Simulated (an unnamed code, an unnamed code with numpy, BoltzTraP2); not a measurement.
## CaC2: Seebeck coefficient, 300 K against p-type doping, fitted and tested on a withheld row

System: CaC2, 1 Ca and 2 C in the cell, space group I4/mmm. Cell as run: a = 4.164, b = 4.164, c = 4.164 Å, angles 125.4, 125.4, 80.9°, 3 atoms. From the study “Carriers in CaC2”.

Method: DFT PBEsol, scalar-relativistic, plane waves, PAW (unnamed code). Settings shared by all rows: cutoff 420 eV. Semilocal functionals usually give gaps that are too small, and light masses that are too light along with them.

Boltzmann transport in rigid bands with a constant relaxation time, without phonon drag. Mean of the diagonal.

Computed values, one withheld:

```csv
p-type doping (cm⁻³),"Seebeck coefficient, 300 K (μV/K)"
1.000e17,853.1
1.000e18,654.8
3.000e18,560.1
1.000e19,?
3.000e19,362.5
1.000e20,260.7
3.000e20,171.3
1.000e21,86.3
```

**Question.** What Seebeck coefficient, 300 K should the row at p-type doping = 1.000e19 cm⁻³ hold? Fit a suitable law to the other rows.

**Law.** For a non-degenerate semiconductor the Seebeck coefficient moves by (k/e) ln 10 = 198 μV/K for each decade of carriers, a straight line in log10 n. Only rows with |S| over 200 μV/K (a picked bound, near the onset of degeneracy) and past any maximum of |S| are used. In symbols, S = c0 + c1 log10 n, with Seebeck coefficient, 300 K in μV/K.

**Fit.** Least squares on 5 rows: the means are 18.5908 for log10 n and 538.24 for the value; the sums about the means are Sxx = 5.66383 and Sxy = -1119.08. So c1 = Sxy/Sxx = -197.584 and c0 = 538.24 − c1 × 18.5908 = 4211.48.

```csv
p-type doping (cm⁻³),log10 n,computed,fit,computed − fit
1.000e17,17,853.1,852.55,0.55
1.000e18,18,654.8,654.97,-0.17
3.000e18,18.477,560.1,560.72,-0.62
3.000e19,19.477,362.5,363.14,-0.64
1.000e20,20,260.7,259.80,0.90
```

The slope is -198 μV/K a decade, 100 % of the non-degenerate 198.

**Prediction.** At p-type doping = 1.000e19 cm⁻³, log10 n = 19, so the law predicts 457.38 μV/K. The computed value is 456.6 μV/K, 0.78 below the prediction (0.2 % of it). The row lies between fitted rows, so this is an interpolation. The miss is 1.3 times the rms residual of the fit, 0.62.

Measured cost of this study's runs, whether or not they are used above (unnamed code, PBEsol, CaC2, 3 atoms, cutoff 420 eV), all on 2 threads of Arm Neoverse V2, shared host:

| run | k-mesh | dense mesh | runs | wall time |
| --- | --- | --- | --- | --- |
| SCF | 6×6×6 | – | 1 | 0.61 s |
| cell relaxation | 10×10×10 | – | 2 | 3.3 to 14 s each |
| SCF, dense-mesh levels and bands, from a saved state | 10×10×10 | 16×16×16 | 1 | 5.3 s |
| SCF and states at listed k-points, from a saved state | 10×10×10 | – | 3 | 2.1 to 3.3 s each |

[Launcher and loader lines and one remark on files are left out of these logs.]

[Logs are printed without paths, hosts, clocks, repeated set-up lines and the standing remarks that a program may print on its own settings, such as how far it seeks lower states.]

[Hosts, paths, dates, database ids (printed as entryN), source tags and the programs' standing remarks are cut or masked in the printed files.]
